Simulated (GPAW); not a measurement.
**Optical spectrum of W, level by level**

How far do the settings move the optical read-outs of W?

Calculated with GPAW 26.7.0; DFT, PBE, plane-wave PAW (GPAW data sets), scalar-relativistic, RPA, optical limit.

**1. The structure**

Symmetry: Im-3m, No. 229, cubic system. The conventional cell has a = 3.165 Å, b = 3.165 Å, c = 3.165 Å, α = 90.00°, β = 90.00°, γ = 90.00°. Nearest to W lie 8 W at 2.74 Å.

Coordinates:

```
W
1.0
    -1.58234    1.58234    1.58234
     1.58234   -1.58234    1.58234
     1.58234    1.58234   -1.58234
W
1
Direct
  0.00000 0.00000 0.00000
```

**2. Ground state**

The self-consistent density comes first; it also tells whether there is a gap, which decides the occupations and the need for a Drude term.

This step: DFT, PBE, plane-wave PAW (GPAW data sets), scalar-relativistic, ground state (GPAW 26.7.0).

Contents of gs.py:

```python
from ase import Atoms
from ase.dft.bandgap import bandgap
from gpaw import GPAW, PW, FermiDirac

atoms = Atoms(['W'],
              cell=[[-1.582345000000, 1.582345000000, 1.582345000000],
                    [1.582345000000, -1.582345000000, 1.582345000000],
                    [1.582345000000, 1.582345000000, -1.582345000000]],
              scaled_positions=[[0.000000000000, 0.000000000000, 0.000000000000]],
              pbc=[True, True, True])
atoms.calc = GPAW(mode=PW(400), xc='PBE', kpts={'size': (10, 10, 10), 'gamma': True},
                  occupations=FermiDirac(0.05), maxiter=150, txt='gs.txt')
print('energy (eV)', atoms.get_potential_energy())
print('Fermi level (eV)', atoms.calc.get_fermi_level())
print('valence electrons', atoms.calc.get_number_of_electrons())
print('gap (eV)', bandgap(atoms.calc, output=None)[0])
print('direct gap (eV)', bandgap(atoms.calc, direct=True, output=None)[0])
atoms.calc.write('gs.gpw')
```

Launch:

```console
$ OMP_NUM_THREADS=1 python gs.py
```

Numbers of over 12 decimals in the logs are rounded to 6 here.

The log of the run:

```text
__  _  _
 | _ |_)|_||  |
 |__||  | ||/\| - 26.7.0

Versions:
  Python: 3.12.14
  ASE:    3.29.0
  Numpy:  2.5.5
  Scipy:  1.18.1
  Libxc:  7.0.0

Input parameters:
  mode=PW(ecut=400.0),
  kpts=MonkhorstPack(size=(10, 10, 10), gamma=True),
  maxiter=150,
  occupations=Occupations(name='fermi-dirac', width=0.05, fixmagmom=False),
  xc=XC(name='PBE')

Diagonalizing LCAO Hamiltonian
Converting LCAO to pw mode

       W

[...]
| band index |      eig [eV] | occ [0-2] |
|          0 |       -59.357 |     2.000 |
|          1 |       -23.185 |     2.000 |
|          2 |       -23.185 |     2.000 |
[...]
|         11 |        41.428 |     0.000 |
|         12 |        41.428 |     0.000 |

No gap
No difference between direct/indirect transitions

--- standard output ---
energy (eV) -11.559382
Fermi level (eV) 14.772481
valence electrons 14.0
gap (eV) 0.0
direct gap (eV) 0.0
[key lines of the parts left out:]
Converged in 7 steps
Free energy:     -11.561561
dipole moment: (-5.904402, -5.904402, -5.904402)  # |e|*Ang
```

Run time: 5.5 s. Hardware: 1 thread of Arm Neoverse V1, shared host; peak memory 0.12 GiB.

Read-outs, printed or worked out from the files:

| Property | Result |
| --- | --- |
| energy | -11.56 eV |
| Fermi energy | 14.77 eV |
| electrons | 14 |

There are states at the Fermi level within the smearing, so the occupations stay smeared and the carriers get a Drude term.

**3. Bands for the response**

The response needs many more empty bands than the density does.

This step: DFT, PBE, plane-wave PAW (GPAW data sets), scalar-relativistic, bands at fixed density (GPAW 26.7.0).

Contents of nscf.py:

```python
from ase.dft.bandgap import bandgap
from gpaw import GPAW, FermiDirac

calc = GPAW('gs.gpw').fixed_density(kpts={'size': (22, 22, 22), 'gamma': True}, nbands=24, convergence={'bands': 18},
                                    occupations=FermiDirac(0.05), txt='nscf.txt')
print('gap (eV)', bandgap(calc, output=None)[0])
print('direct gap (eV)', bandgap(calc, direct=True, output=None)[0])
print('top band over the Fermi level (eV)', min(calc.get_eigenvalues(kpt=k)[17] for k in range(len(calc.get_ibz_k_points()))) - calc.get_fermi_level())
calc.write('full.gpw', mode='all')
```

Launch:

```console
$ OMP_NUM_THREADS=1 python nscf.py
```

The log of the run:

```text
Diagonalizing LCAO Hamiltonian
Converting LCAO to pw mode
convergence criteria:
- Maximum integral of absolute [eigenst]ate change: 4e-08 eV^2 / valence electron
maximum number of iterations: 150

SCF iterations
|iter     |      energy | eigst |  dens |
|iter:   1||             | +2.53 |       |
|iter:   2||             | +0.24 |       |
|iter:   3||             | -2.39 |       |
|iter:   4||             | -4.46 |       |
|iter:   5||             | -6.88 |       |
|iter:   6||             | -8.03c|       |
SCF steps: 6
  __  _  _
 | _ |_)|_||  |
 |__||  | ||/\| - 26.7.0

Versions:
  Python: 3.12.14
  ASE:    3.29.0
  Numpy:  2.5.5
  Scipy:  1.18.1
  Libxc:  7.0.0

Input parameters:
  mode=PW(ecut=400.0),
  convergence={'bands': 18},
  gpts=array([14, 14, 14]),
  kpts=MonkhorstPack(size=(22, 22, 22), gamma=True),
  maxiter=150,
  nbands=24,
  occupations=Occupations(name='fermi-dirac', width=0.05, fixmagmom=False),
  parallel={},
  xc=XC(name='PBE')

--- standard output ---
gap (eV) 0.0
direct gap (eV) 0.0
top band over the Fermi level (eV) 29.034091
```

Elapsed: 33 s, on 1 thread; peak memory 0.18 GiB.

**4. Dielectric function, RPA**

Local fields let the induced charge screen the field inside the cell, which as a rule lowers ε, most along directions where the density is uneven.

This step: DFT, PBE, plane-wave PAW (GPAW data sets), scalar-relativistic, RPA, optical limit (GPAW 26.7.0).

Contents of df.py:

```python
from gpaw.response.df import DielectricFunction

df = DielectricFunction('full.gpw', frequencies={'type': 'nonlinear', 'domega0': 0.03, 'omega2': 8},
                        ecut=50,
                        eta=0.1,
                        nbands=18,
                        rate=0.05,
                        txt='df.txt')
for direction in ['x']:
    df.get_dielectric_function(xc='RPA', direction=direction, filename=f'df_{direction}.csv')
```

Launch:

```console
$ OMP_NUM_THREADS=1 python df.py
```

The log of the run:

```text
Using integrator: PointIntegrator
NonLinearFrequencyDescriptor(from 0.000 to 113.258 eV, 551 points)
Nonperiodic BCs:  [False False False]
Using integrator: PointIntegrator
NonLinearFrequencyDescriptor(from 0.000 to 113.258 eV, 551 points)
Nonperiodic BCs:  [False False False]
Using integrator: PointIntegrator

Calculating chi0 body with:
    Ground state adapter containing:
    Number of spins: 1
    Number of kpoints: 10648
    Number of irreducible kpoints: 328
    Number of completely occupied states: 6
    Number of partially occupied states: 9

[...]
Integral kind: spectral function wings

Calculating drude chi0 with:
    Number of frequency points:551
    Plasma frequency decay rate: 0.05 eV

    Ground state adapter containing:
    Number of spins: 1
    Number of kpoints: 10648
    Number of irreducible kpoints: 328
    Number of completely occupied states: 6
    Number of partially occupied states: 9

Symmetries of q_c:
    Direct symmetries (Uq -> q): 48
    Indirect symmetries (TUq -> q): 0
In total 48 allowed symmetries.

328 groups of equivalent kpoints. 96.919609% reduction.

Integral kind: intraband
Plasma frequency:
[[6.34+0.j 0.  -0.j 0.  +0.j]
 [0.  +0.j 6.34+0.j 0.  -0.j]
 [0.  -0.j 0.  +0.j 6.34+0.j]]
```

Elapsed: 12 s, on 1 thread; peak memory 0.19 GiB.

Numbers from this step:

| Quantity | Value |
| --- | --- |
| main peak of the optical conductivity above 1 eV, first axis | 5.245 eV |

Im ε, E ∥ x against photon energy; read off at these points:

photon energy (eV), Im ε, E ∥ x and a bar:
```
     0.50         88 ##############################
     1.00         14 ####
     1.50         15 #####
     2.00         20 ######
     2.50         20 ######
     3.00         17 #####
     3.50         18 ######
     4.00         15 #####
     4.50         18 ######
     5.00         20 #######
     5.22         25 ########
     5.50         18 ######
     6.00         11 ###
     6.50          8 ##
     7.00          5 #
     7.50          4 #
     8.00          3 #
     8.50          3 #
     9.00          3 #
     9.50          3 #
    10.00          4 #
    10.50          4 #
    11.00          4 #
    11.50          3 #
    12.00          3 #
    12.50          3 
    13.00          3 
    13.50          2 
    14.00          2 
    14.50          2
```

The Im ε, E ∥ x has a distinct peak at 5.22 eV. 

**5. ALDA kernel**

The adiabatic LDA kernel adds short-range exchange and correlation to the response; in crystals it binds no excitons.

This step: DFT, PBE, plane-wave PAW (GPAW data sets), scalar-relativistic, linear-response TDDFT with the ALDA kernel, optical limit (GPAW 26.7.0).

Changes to df.py since step 4:

```diff
@@ -9,2 +9,2 @@
 for direction in ['x']:
-    df.get_dielectric_function(xc='RPA', direction=direction, filename=f'df_{direction}.csv')
+    df.get_dielectric_function(xc='ALDA', direction=direction, filename=f'df_{direction}.csv')
```

Launch:

```console
$ OMP_NUM_THREADS=1 python df.py
```

The log of the run:

```text
Using integrator: PointIntegrator
NonLinearFrequencyDescriptor(from 0.000 to 113.258 eV, 551 points)
Nonperiodic BCs:  [False False False]
Using integrator: PointIntegrator
NonLinearFrequencyDescriptor(from 0.000 to 113.258 eV, 551 points)
Nonperiodic BCs:  [False False False]
Using integrator: PointIntegrator

Calculating chi0 body with:
    Ground state adapter containing:
    Number of spins: 1
    Number of kpoints: 10648
    Number of irreducible kpoints: 328
    Number of completely occupied states: 6
    Number of partially occupied states: 9

[...]
Integral kind: spectral function wings

Calculating drude chi0 with:
    Number of frequency points:551
    Plasma frequency decay rate: 0.05 eV

    Ground state adapter containing:
    Number of spins: 1
    Number of kpoints: 10648
    Number of irreducible kpoints: 328
    Number of completely occupied states: 6
    Number of partially occupied states: 9

Symmetries of q_c:
    Direct symmetries (Uq -> q): 48
    Indirect symmetries (TUq -> q): 0
In total 48 allowed symmetries.

328 groups of equivalent kpoints. 96.919609% reduction.

Integral kind: intraband
Plasma frequency:
[[6.34+0.j 0.  -0.j 0.  +0.j]
 [0.  +0.j 6.34+0.j 0.  -0.j]
 [0.  -0.j 0.  +0.j 6.34+0.j]]
```

It took 12 s on 1 thread; peak memory 0.29 GiB.

Numbers from this step:

* main peak of the optical conductivity above 1 eV, first axis: 5.244 eV

The runs together. The Im ε by photon energy; read off at these points:

| photon energy (eV) | base run | ALDA kernel |
| --- | --- | --- |
| 0.50 | 88.4 | 88.4 |
| 1.00 | 13.8 | 13.8 |
| 1.50 | 15.1 | 15.1 |
| 2.00 | 19.5 | 19.5 |
| 2.50 | 19.9 | 19.9 |
| 3.00 | 16.9 | 16.9 |
| 3.50 | 18.5 | 18.5 |
| 4.00 | 15.3 | 15.3 |
| 4.50 | 17.5 | 17.5 |
| 5.00 | 20.5 | 20.4 |
| 5.22 | 25.3 | 25.2 |
| 5.50 | 18.4 | 18.4 |
| 6.00 | 11.1 | 11.1 |
| 6.50 | 7.89 | 7.88 |
| 7.00 | 5.34 | 5.33 |
| 7.50 | 4.15 | 4.14 |
| 8.00 | 3.18 | 3.18 |
| 8.50 | 3.33 | 3.32 |
| 9.00 | 3.39 | 3.39 |
| 9.50 | 3.43 | 3.42 |
| 10.00 | 3.87 | 3.86 |
| 10.50 | 4.12 | 4.11 |
| 11.00 | 4.39 | 4.36 |
| 11.50 | 3.31 | 3.29 |
| 12.00 | 3.33 | 3.31 |
| 12.50 | 2.97 | 2.94 |
| 13.00 | 2.55 | 2.53 |
| 13.50 | 2.32 | 2.30 |
| 14.00 | 1.52 | 1.52 |
| 14.50 | 1.75 | 1.74 |

The conductivity's main peak above 1 eV hardly moves (5.245 to 5.244 eV), at about the same cost with the bands' step included (this step alone took 12 s, against 12 s).

The Im ε (base run) has a distinct peak at 5.22 eV. 

**6. Broadening, 0.3 eV**

The broadening is typed; it stands in for lifetimes and for the finite mesh, and it sets peak heights.

This step: DFT, PBE, plane-wave PAW (GPAW data sets), scalar-relativistic, RPA, optical limit (GPAW 26.7.0).

Contents of df.py:

```python
from gpaw.response.df import DielectricFunction

df = DielectricFunction('full.gpw', frequencies={'type': 'nonlinear', 'domega0': 0.03, 'omega2': 8},
                        ecut=50,
                        eta=0.3,
                        nbands=18,
                        rate=0.05,
                        txt='df.txt')
for direction in ['x']:
    df.get_dielectric_function(xc='RPA', direction=direction, filename=f'df_{direction}.csv')
```

Launch:

```console
$ OMP_NUM_THREADS=1 python df.py
```

The log of the run:

```text
Using integrator: PointIntegrator
NonLinearFrequencyDescriptor(from 0.000 to 113.258 eV, 551 points)
Nonperiodic BCs:  [False False False]
Using integrator: PointIntegrator
NonLinearFrequencyDescriptor(from 0.000 to 113.258 eV, 551 points)
Nonperiodic BCs:  [False False False]
Using integrator: PointIntegrator

Calculating chi0 body with:
    Ground state adapter containing:
    Number of spins: 1
    Number of kpoints: 10648
    Number of irreducible kpoints: 328
    Number of completely occupied states: 6
    Number of partially occupied states: 9

[...]
Integral kind: spectral function wings

Calculating drude chi0 with:
    Number of frequency points:551
    Plasma frequency decay rate: 0.05 eV

    Ground state adapter containing:
    Number of spins: 1
    Number of kpoints: 10648
    Number of irreducible kpoints: 328
    Number of completely occupied states: 6
    Number of partially occupied states: 9

Symmetries of q_c:
    Direct symmetries (Uq -> q): 48
    Indirect symmetries (TUq -> q): 0
In total 48 allowed symmetries.

328 groups of equivalent kpoints. 96.919609% reduction.

Integral kind: intraband
Plasma frequency:
[[6.34+0.j 0.  -0.j 0.  +0.j]
 [0.  +0.j 6.34+0.j 0.  -0.j]
 [0.  -0.j 0.  +0.j 6.34+0.j]]
```

Elapsed: 12 s, on 1 thread; peak memory 0.19 GiB.

The runs together. Im ε against photon energy; read off at these points:

| photon energy (eV) | base run | broadening, 0.3 eV |
| --- | --- | --- |
| 0.50 | 88.4 | 56.0 |
| 1.00 | 13.8 | 17.2 |
| 1.50 | 15.1 | 14.4 |
| 2.00 | 19.5 | 16.9 |
| 2.50 | 19.9 | 18.1 |
| 3.00 | 16.9 | 16.8 |
| 3.50 | 18.5 | 17.1 |
| 4.00 | 15.3 | 15.7 |
| 4.50 | 17.5 | 16.4 |
| 5.00 | 20.5 | 18.9 |
| 5.17 | 24.9 | 19.6 |
| 5.22 | 25.3 | 19.6 |
| 5.50 | 18.4 | 17.1 |
| 6.00 | 11.1 | 11.6 |
| 6.50 | 7.89 | 8.16 |
| 7.00 | 5.34 | 5.82 |
| 7.50 | 4.15 | 4.60 |
| 8.00 | 3.18 | 3.82 |
| 8.50 | 3.33 | 3.58 |
| 9.00 | 3.39 | 3.55 |
| 9.50 | 3.43 | 3.57 |
| 10.00 | 3.87 | 3.88 |
| 10.50 | 4.12 | 4.05 |
| 11.00 | 4.39 | 3.99 |
| 11.50 | 3.31 | 3.48 |
| 12.00 | 3.33 | 3.17 |
| 12.50 | 2.97 | 2.82 |
| 13.00 | 2.55 | 2.51 |
| 13.50 | 2.32 | 2.19 |
| 14.00 | 1.52 | 1.80 |
| 14.50 | 1.75 | 1.74 |

The conductivity's main peak above 1 eV hardly moves (5.245 to 5.244 eV), at about the same cost with the bands' step included (this step alone took 12 s, against 12 s).

The Im ε (base run) has a distinct peak at 5.22 eV. 

**7. Local-field cutoff, 20 eV**

The size of the dielectric matrix is changed.

Changes to df.py since step 6:

```diff
@@ -3,4 +3,4 @@
 df = DielectricFunction('full.gpw', frequencies={'type': 'nonlinear', 'domega0': 0.03, 'omega2': 8},
-                        ecut=50,
-                        eta=0.3,
+                        ecut=20,
+                        eta=0.1,
                         nbands=18,
```

Launch:

```console
$ OMP_NUM_THREADS=1 python df.py
```

The log of the run:

```text
Using integrator: PointIntegrator
NonLinearFrequencyDescriptor(from 0.000 to 113.258 eV, 551 points)
Nonperiodic BCs:  [False False False]
Using integrator: PointIntegrator
NonLinearFrequencyDescriptor(from 0.000 to 113.258 eV, 551 points)
Nonperiodic BCs:  [False False False]
Using integrator: PointIntegrator

Calculating chi0 body with:
    Ground state adapter containing:
    Number of spins: 1
    Number of kpoints: 10648
    Number of irreducible kpoints: 328
    Number of completely occupied states: 6
    Number of partially occupied states: 9

[...]
Integral kind: spectral function wings

Calculating drude chi0 with:
    Number of frequency points:551
    Plasma frequency decay rate: 0.05 eV

    Ground state adapter containing:
    Number of spins: 1
    Number of kpoints: 10648
    Number of irreducible kpoints: 328
    Number of completely occupied states: 6
    Number of partially occupied states: 9

Symmetries of q_c:
    Direct symmetries (Uq -> q): 48
    Indirect symmetries (TUq -> q): 0
In total 48 allowed symmetries.

328 groups of equivalent kpoints. 96.919609% reduction.

Integral kind: intraband
Plasma frequency:
[[6.34+0.j 0.  -0.j 0.  +0.j]
 [0.  +0.j 6.34+0.j 0.  -0.j]
 [0.  -0.j 0.  +0.j 6.34+0.j]]
```

The job ended after 11 s (1 thread; peak memory 0.19 GiB).

Numbers from this step:

| Item | Value |
| --- | --- |
| main peak of the optical conductivity above 1 eV, first axis | 5.240 eV |

The local-field cutoff is low, so local fields may not be converged.

(Part 1 of 2 ends here.)

[Machine, clock and banner lines and Python warnings are left out of the logs.]

[Logs are printed without paths, hosts, clocks, repeated set-up lines and the standing remarks that a program may print on its own settings, such as how far it seeks lower states.]

[Hosts, paths, dates, database ids (printed as entryN), source tags and the programs' standing remarks are cut or masked in the printed files.]
